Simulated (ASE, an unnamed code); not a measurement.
# Molecular dynamics of H5C5NCl2 (P2_1/m) (156 atoms), part 2 of 2

How do the atoms of H5C5NCl2 (P2_1/m) (156 atoms) move, and what local order do they keep?

unnamed code; Kohn-Sham DFT, PBE+D4, PAW (set soft_2), plane waves.

The cell: 60 H, 60 C, 12 N and 24 Cl. Sampling is at Γ alone, for a cell whose shortest periodic width is 9 Å.

So far. Step 2 (Single point at the start): Neighbours are counted within 1.82 Å (C-C), 1.34 Å (C-H), 2.12 Å (C-Cl), 1.77 Å (C-N), 1.27 Å (H-N). Step 3 (Dynamics started at 300 K): Mean square displacement from the first frame to the last: H 0.10 Å², C 0.044 Å², N 0.050 Å², Cl 0.067 Å².

### Step 3. Dynamics started at 300 K (continued)

Table of mean square displacement by time lag:

| time lag (fs) | C (Å²) | Cl (Å²) | H (Å²) | N (Å²) |
| --- | --- | --- | --- | --- |
| 0.5 | 1.2e-5 | 4.5e-6 | 1.5e-4 | 9.9e-6 |
| 2.5 | 3.0e-4 | 1.1e-4 | 0.00355 | 2.4e-4 |
| 4.5 | 9.1e-4 | 3.5e-4 | 0.00986 | 7.2e-4 |
| 7.0 | 0.00199 | 8.2e-4 | 0.0184 | 0.00154 |
| 9.0 | 0.00300 | 0.00132 | 0.0244 | 0.00229 |
| 11.0 | 0.00404 | 0.00192 | 0.0300 | 0.00304 |
| 13.5 | 0.00529 | 0.00280 | 0.0366 | 0.00399 |
| 15.5 | 0.00621 | 0.00360 | 0.0404 | 0.00474 |
| 17.5 | 0.00704 | 0.00448 | 0.0420 | 0.00550 |
| 20.0 | 0.00800 | 0.00566 | 0.0411 | 0.00647 |
| 22.0 | 0.00875 | 0.00667 | 0.0394 | 0.00726 |
| 24.0 | 0.00953 | 0.00773 | 0.0379 | 0.00809 |
| 26.5 | 0.0106 | 0.00911 | 0.0367 | 0.00922 |
| 28.5 | 0.0114 | 0.0103 | 0.0362 | 0.0102 |
| 30.5 | 0.0123 | 0.0114 | 0.0368 | 0.0112 |
| 33.0 | 0.0135 | 0.0129 | 0.0394 | 0.0126 |
| 35.0 | 0.0144 | 0.0141 | 0.0428 | 0.0136 |
| 37.0 | 0.0154 | 0.0154 | 0.0461 | 0.0146 |
| 39.5 | 0.0165 | 0.0170 | 0.0493 | 0.0158 |
| 41.5 | 0.0174 | 0.0183 | 0.0515 | 0.0167 |
| 43.5 | 0.0184 | 0.0196 | 0.0542 | 0.0177 |
| 46.0 | 0.0195 | 0.0213 | 0.0581 | 0.0189 |
| 48.0 | 0.0205 | 0.0226 | 0.0604 | 0.0199 |
| 50.0 | 0.0214 | 0.0240 | 0.0613 | 0.0209 |
| 52.5 | 0.0224 | 0.0257 | 0.0610 | 0.0220 |

The drift taken off is the plain mean over atoms, not the centre of mass, so with hydrogen in the cell the heavy atoms' values at short lags are too large.

Over the second half of 105 fs the temperature averages 237 K, rising from about 220 to 252 K (means over the first and last quarter of that half). From first frame to last H has the largest mean square displacement, 0.10 Å² at the end; the farthest move is 0.77 Å. The mean temperature of 237 K lies well off the 300 K of the input, so the thermostat hasn't yet brought the run to equilibrium. The run spans 0.10 ps, too short for its means to be equilibrium values.

### Step 4. Distances and neighbours late in the run

The g(r) is a mean over the second half; what follows it is taken at the last frame.

Bonds before and after, by the cutoffs listed below:

| pair | bonds before | bonds after | mean before (Å) | mean after (Å) | spread before (Å) | spread after (Å) |
| --- | --- | --- | --- | --- | --- | --- |
| C-C | 48 | 48 | 1.376 | 1.397 | 0.015 | 0.024 |
| C-H | 48 | 48 | 1.089 | 1.091 | 0.015 | 0.024 |
| C-Cl | 12 | 12 | 1.733 | 1.731 | 0.010 | 0.024 |
| C-N | 24 | 24 | 1.340 | 1.342 | 0.014 | 0.027 |
| H-N | 12 | 12 | 1.011 | 1.081 | 0.015 | 0.045 |

Density 1.59 g/cm³, 12.09 Å³ an atom.

Mean of 15 frames. g(r), total and by pair (bins of 0.2 Å):

| r (Å) | total | C-C | C-H | C-Cl | C-N | H-H | H-Cl |
| --- | --- | --- | --- | --- | --- | --- | --- |
| 0.90 | 0.02 | 0.00 | 0.00 | 0.00 | 0.00 | 0.00 | 0.00 |
| 1.10 | 3.09 | 0.00 | 8.40 | 0.00 | 0.00 | 0.00 | 0.00 |
| 1.30 | 1.81 | 6.70 | 0.00 | 0.00 | 13.63 | 0.00 | 0.00 |
| 1.50 | 0.55 | 3.62 | 0.00 | 0.00 | 0.17 | 0.00 | 0.01 |
| 1.70 | 0.26 | 0.00 | 0.00 | 2.05 | 0.00 | 0.00 | 0.16 |
| 1.90 | 0.14 | 0.00 | 0.03 | 0.04 | 0.00 | 0.00 | 0.96 |
| 2.10 | 1.42 | 0.00 | 3.48 | 0.00 | 0.00 | 0.04 | 0.48 |
| 2.30 | 1.10 | 2.19 | 0.83 | 0.00 | 3.78 | 1.45 | 0.76 |
| 2.50 | 0.65 | 1.31 | 0.00 | 0.01 | 0.69 | 1.94 | 1.04 |
| 2.70 | 0.70 | 1.07 | 0.02 | 1.68 | 1.69 | 0.74 | 1.12 |
| 2.90 | 0.53 | 0.24 | 0.24 | 0.03 | 0.05 | 0.70 | 2.27 |
| 3.10 | 0.66 | 0.02 | 0.73 | 0.00 | 0.25 | 0.85 | 1.92 |
| 3.30 | 1.16 | 0.08 | 1.96 | 0.61 | 0.83 | 0.58 | 1.06 |
| 3.50 | 1.25 | 0.61 | 1.41 | 2.62 | 0.79 | 0.67 | 1.42 |
| 3.70 | 1.18 | 1.00 | 0.89 | 2.92 | 0.80 | 0.97 | 1.18 |
| 3.90 | 1.28 | 0.76 | 1.45 | 2.94 | 0.70 | 0.99 | 1.10 |
| 4.10 | 1.04 | 0.68 | 0.78 | 1.47 | 1.16 | 1.26 | 1.46 |
| 4.30 | 1.03 | 0.75 | 0.81 | 0.92 | 0.93 | 1.92 | 1.12 |
| 4.50 | 1.00 | 1.10 | 0.75 | 1.05 | 0.44 | 1.52 | 0.54 |
| 4.70 | 1.08 | 1.22 | 1.09 | 0.93 | 0.39 | 1.19 | 0.37 |
| 4.90 | 1.10 | 0.86 | 1.33 | 0.55 | 0.61 | 1.19 | 0.72 |
| 5.10 | 0.84 | 0.77 | 1.06 | 0.71 | 0.67 | 0.46 | 0.48 |
| 5.30 | 0.59 | 0.90 | 0.53 | 0.66 | 0.29 | 0.30 | 0.73 |
| 5.50 | 0.66 | 0.84 | 0.51 | 0.88 | 0.63 | 0.51 | 1.06 |
| 5.70 | 1.05 | 1.18 | 1.08 | 1.63 | 1.20 | 1.21 | 0.58 |
| 5.90 | 1.17 | 1.51 | 1.29 | 0.98 | 1.06 | 1.54 | 0.75 |
| 6.10 | 1.06 | 1.15 | 1.21 | 0.75 | 1.02 | 1.30 | 0.99 |
| 6.30 | 0.91 | 0.76 | 1.10 | 0.44 | 1.09 | 0.81 | 1.09 |

Bonds by pair of elements; cutoffs follow the first minimum of g(r), held within bounds set by covalent radii, and pairs that aren't listed don't count as bonded:

| pair A-B | cutoff (Å) | bonds | mean length (Å) | spread (Å) | shortest (Å) | B about A | A about B |
| --- | --- | --- | --- | --- | --- | --- | --- |
| C-C | 1.82 | 48 | 1.40 | 0.024 | 1.35 | 1.6 | 1.6 |
| C-H | 1.34 | 48 | 1.09 | 0.024 | 1.04 | 0.8 | 0.8 |
| C-Cl | 2.12 | 12 | 1.73 | 0.024 | 1.68 | 0.2 | 0.5 |
| C-N | 1.77 | 24 | 1.34 | 0.027 | 1.29 | 0.4 | 2 |
| H-N | 1.27 | 12 | 1.08 | 0.045 | 1.03 | 0.2 | 1 |

How many atoms have how many bonded neighbours:

| element | mean | 0 | 1 | 3 |
| --- | --- | --- | --- | --- |
| C | 3 | 0 | 0 | 60 |
| Cl | 0.5 | 12 | 12 | 0 |
| H | 1 | 0 | 60 | 0 |
| N | 3 | 0 | 0 | 12 |

Bond angles (no mean is given where the spread exceeds 20°):

| angle | count | mean (°) | spread (°) |
| --- | --- | --- | --- |
| C-C-H | 72 | 122 | 4.5 |
| C-C-C | 36 | 119 | 2.5 |
| H-C-N | 24 | 116 | 3.1 |
| C-C-N | 24 | 120 | 1.9 |
| C-N-H | 24 | 118 | 2.3 |

Bond length by coordination (bonds to H left out):

| element | coordination | atoms | mean bond length (Å) |
| --- | --- | --- | --- |
| Cl | 1 | 12 | 1.73 |

Rings of the network by King's shortest-path rule, up to 12 atoms, one path for each pair of neighbours; H, halogens, alkali and alkaline-earth atoms are left out, and the last column divides by all other atoms, bonded or not:

| ring size (atoms) | rings | per network atom |
| --- | --- | --- |
| 6 | 12 | 0.167 |

For some of the pairs, g(r) has its first main peak near 1.39 Å (C-C), 1.09 Å (C-H), 1.74 Å (C-Cl), 1.34 Å (C-N) and 2.52 Å (H-H). Counting bonds as in the table, all C atoms have 3, 50 % of Cl atoms have 0 and as many 1, all H atoms have 1 and all N atoms have 3 bonded neighbours. The C-C-H angle averages 122° with a spread of 4°. All rings counted have 6 atoms.

### Step 5. Summary of results

| Property | Result |
| --- | --- |
| mean temperature, second half | 237 K |
| temperature swing, second half | 15.44 K |
| wall time of the 2 DFT runs | 43 min |

In words: Over the second half of 105 fs the temperature averages 237 K, rising from about 220 to 252 K (means over the first and last quarter of that half). The mean temperature of 237 K lies well off the 300 K of the input, so the thermostat hasn't yet brought the run to equilibrium. The run spans 0.10 ps, too short for its means to be equilibrium values. Counting bonds as in the table, all C atoms have 3, 50 % of Cl atoms have 0 and as many 1, all H atoms have 1 and all N atoms have 3 bonded neighbours.

**Limits.** The geometry starts from published positions, was displaced at random and isn't relaxed at this level: its force components are 0.69 eV/Å r.m.s.

Run times and hardware (unnamed code, PBE+D4, H5C5NCl2, 156 atoms, k-mesh 1×1×1, cutoff 420 eV), all on 4 threads of Arm Neoverse V2, shared host:

| run | wall time |
| --- | --- |
| SCF | 18 s |
| dynamics (stopped at its time limit) | 43 min |

[Hosts, paths, dates, database ids (printed as entryN), source tags and the programs' standing remarks are cut or masked in the printed files.]
